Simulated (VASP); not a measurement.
# Cold field emission from Ni(111): image force, current density and the weight of the work function

## Problem

A cold cathode, or a metal surface close to vacuum breakdown, emits electrons by tunnelling. The current depends exponentially on a barrier set by the work function, the field and the electron's attraction to its own image charge. Consider a flat, clean Ni(111) face with the data below. The computed work function belongs to the ideal, unrelaxed cut.

| quantity | symbol | value | unit | origin |
| --- | --- | --- | --- | --- |
| work function of clean Ni(111), ideal cut | $\phi$ | 5.063 | eV | computed [1] |
| measured work function of the face | $\phi_{exp}$ | 5.35 | eV | measured [2] |
| field at the surface | $F$ | 6.2 | V/nm | chosen condition |

[1] Computed: VASP 6.6.1, plane waves and PAW, Kohn-Sham DFT, PBE.

[2] Measured: "Observation of hydrogen-induced Dzyaloshinskii-Moriya interaction and reversible switching of magnetic chirality" (2021, arXiv:2103.01166); Literature experimental value quoted in the paper's theory part, without source or temperature.

Constants: $e^2/4\pi\varepsilon_0$ = 14.4 eV Å; $\hbar^2/2m_0$ = 3.81 eV Å²; $e$ = 1.6022×10⁻¹⁹ C; $h$ = 6.6261×10⁻³⁴ J s.

1. Derive the tunnelling exponent at the Fermi level, without and with the image force.
2. Evaluate both exponents and find where the electron enters and leaves the barrier.
3. Sum over the electrons of a free-electron metal at zero temperature and find the current density.
4. Replace the computed work function by the measured one. How much does the emission change, and what error in the field would do the same?

## The barrier and its exponent

Let $z$ be the distance from the image plane. Relative to the Fermi level, the potential energy outside the metal is

$$U(z)=\phi-eFz-\frac{e^2}{16\pi\varepsilon_0 z}.$$

In the WKB approximation the transmission is $D=e^{-G}$, with

$$G=\frac{2\sqrt{2m_0}}{\hbar}\int_{z_1}^{z_2}\sqrt{U(z)}\,dz .$$

Without the image term, the integral runs from $0$ to $\phi/eF$ and equals $2\phi^{3/2}/3eF$. Hence

$$G_{tri}=\frac{4\sqrt{2m_0}\,\phi^{3/2}}{3\hbar eF}.$$

With the image term, $dU/dz=0$ puts the top of the barrier at $\phi-\sqrt{e^3F/4\pi\varepsilon_0}$. The top reaches the Fermi level at

$$F_\phi=\frac{4\pi\varepsilon_0\phi^2}{e^3},\qquad f=\frac{F}{F_\phi}.$$

Setting $z=(\phi/eF)\,x$ gives $G=v(f)\,G_{tri}$, where

$$v(f)=\frac32\int_{x_1}^{x_2}\sqrt{1-x-\frac{f}{4x}}\;dx,\qquad x_{1,2}=\frac{1\mp\sqrt{1-f}}{2}.$$

The integrand vanishes at both limits, so only the integrand contributes to the derivative. With $x=x_2-(x_2-x_1)\sin^2\theta$,

$$\frac{dv}{df}=-\frac{3}{16}\int_{x_1}^{x_2}\frac{dx}{\sqrt{x(x_2-x)(x-x_1)}}=-\frac{3}{8\sqrt{x_2}}\int_0^{\pi/2}\frac{d\theta}{\sqrt{1-m\sin^2\theta}},$$

with $m=(x_2-x_1)/x_2$. This is a complete elliptic integral. It diverges logarithmically as $f\to0$, which suggests the form $v\approx1-f+cf\ln f$. That form has the exact end values $v(0)=1$ and $v(1)=0$.

At $f=1$ the exact slope is $-3\sqrt2\,\pi/16$, which equals $-5/6$ to better than one part in a thousand. The trial form has slope $-1+c$ there, so $c=1/6$:

$$v\approx1-f+\tfrac16f\ln f.$$

## How far the image force thins the barrier

The vanishing field and the scaled field are

$$F_\phi=\frac{5.063^2}{14.40}\times10=17.80\ \text{V/nm},\qquad f=\frac{6.200}{17.80}=0.3483 .$$

The factor 10 converts V/Å to V/nm. For the exponent, $eF=0.6200$ eV/Å and $\sqrt{3.810}=1.952$ in eV$^{1/2}$ Å:

$$G_{tri}=\frac43\times\frac{5.063^{3/2}}{1.952\times0.6200}=12.55 .$$

The image correction gives

$$v=1-0.3483+\frac{0.3483}{6}\ln(0.3483)=0.5905,$$

$$G=0.5905\times12.55=7.411 .$$

The difference between the two exponents is about 5.1. The image force therefore raises the transmission by a factor of roughly 170.

The turning points are the roots of $eFz^2-\phi z+e^2/16\pi\varepsilon_0=0$. The quadratic formula, with one quarter of 14.40 eV Å as the last term, gives

$$z_1=0.787\ \text{Å},\qquad z_2=7.38\ \text{Å}.$$

The barrier is about a fifth narrower than the triangle. Its top is lowered by the fraction $\sqrt f$ of the work function, nearly 60%, so the loss of height matters more than the loss of width.

## Supply of electrons and current density

Let $w$ be the depth of an electron's normal energy below the Fermi level. At zero temperature its transverse wavevector fills a disc of area $2\pi m_0w/\hbar^2$. Including spin, and using $v_z\,dk_z=dE_z/\hbar$,

$$J=\frac{em_0}{2\pi^2\hbar^3}\int_0^\infty w\,D(w)\,dw .$$

The upper limit may be infinite because only electrons near the Fermi level contribute. They meet a barrier of height $\phi+w$, so to first order $D(w)=e^{-G-w/d}$, with

$$\frac1d=\frac{\partial G}{\partial\phi}=\frac{2\sqrt{2m_0\phi}}{\hbar eF}\,t,\qquad t=v-\frac43f\frac{dv}{df}.$$

The second term of $t$ arises because $f\propto\phi^{-2}$. The integral is $d^2e^{-G}$, and therefore

$$J=\frac{e^3F^2}{8\pi h\,\phi\,t^2}\,e^{-G}.$$

Inserting the approximate $v$ gives

$$t\approx1+\frac f9-\frac{f\ln f}{18}=1+\frac{0.3483}{9}-\frac{0.3483}{18}\ln(0.3483)=1.059 .$$

With $\phi$ in eV, one factor $e$ cancels. With the field in V/cm,

$$J=\frac{(1.6022\times10^{-19})^2\,(6.200\times10^{7})^2}{8\pi\,(6.6261\times10^{-34})\times5.063\times1.059^2}\,e^{-7.411}=6.31\times10^{5}\ \text{A/cm}^2 .$$

## The measured work function

A higher work function enlarges the triangle and also reduces the scaled field, so the image force removes a smaller share:

$$f_{exp}=\frac{6.200\times14.40}{10\times5.350^2}=0.3119,$$

$$G_{exp}=\left(1-0.3119+\frac{0.3119}{6}\ln(0.3119)\right)\frac43\,\frac{5.350^{3/2}}{\sqrt{3.810}\times0.6200}=8.556 .$$

The exponential changes by the factor

$$R=e^{7.411-8.556}=0.318 .$$

The prefactor takes off only about another 5%. The computed work function thus gives about three times the current that follows from the measured one.

For the field, the approximate $v$ gives $v-f\,dv/df=1-f/6$. Neglecting the slow change of $t$,

$$\frac{d\ln J}{d\ln F}\approx2+G_{tri}\left(1-\frac f6\right)\approx14 .$$

A field error of about 8% therefore does as much as the difference between the two work functions.

## What the comparison says about Ni(111)

| quantity | this estimate | held against | unit | estimate less reference |
| --- | --- | --- | --- | --- |
| exponent with the image force | 7.411 | 7.387 (a) | – | +0.024 (+0.3 %) |
| triangular barrier, for contrast | 12.55 | 7.387 (a) | – | +5.16 (+70 %) |
| work function | 5.063 | 5.35 (b) | eV | −0.29 |

(a) Numerical quadrature of 2∫κ dz between the turning points, same inputs.

(b) Measured, as in [2].

The quadrature uses the same barrier and the same WKB integral, so it tests only the short formula for $v$. That formula makes the current about 2% too low, which is negligible here. The triangular barrier is unusable at this field.

The work function is the only quantity held against experiment. The computed value is 0.29 eV lower. PBE commonly gives transition-metal work functions too low by one or a few tenths of an eV, which can account for most of the gap. The missing relaxation is a weak candidate: the largest remaining force, 0.13 eV/Å, would move an atom of this stiff metal by only a few hundredths of an ångström.

The reference has its own doubt, since the source paper quotes it as a literature value without origin or temperature. Adsorbed oxygen or hydrogen would raise a measured value on nickel, while steps would lower it. An uncertainty of 0.1 eV already changes the current by a factor of about 1.5.

Two features of the surface make the absolute current less certain still. First, the inner turning point lies less than an ångström from the image plane, where the classical image law fails. The real potential does not plunge as that law does, so the true barrier should be somewhat thicker and the current lower.

Second, nickel is not a free-electron emitter along [111]. Its majority-spin Fermi surface has a neck in this direction, which removes bulk sp states at small transverse momentum, just where tunnelling is easiest. The d states emit weakly, but a surface state may replace part of the missing supply. The net sign is not settled by this model.

The result describes a uniform flat face. On a nickel tip, the close-packed (111) facet has a high work function and tends to be dark, while more open faces carry most of the current. The local field also depends on the tip's shape, and an uncertainty of several per cent in it is as serious as the error in the work function.

Measured cost: 9.9 min on 2 MPI ranks of Intel Xeon Platinum 8488C (Sapphire Rapids), shared host (VASP, SCF, bands and DOS, PBE, spin-polarised, Ni, 7 atoms, k-mesh 21×21×1, cutoff 300 eV).
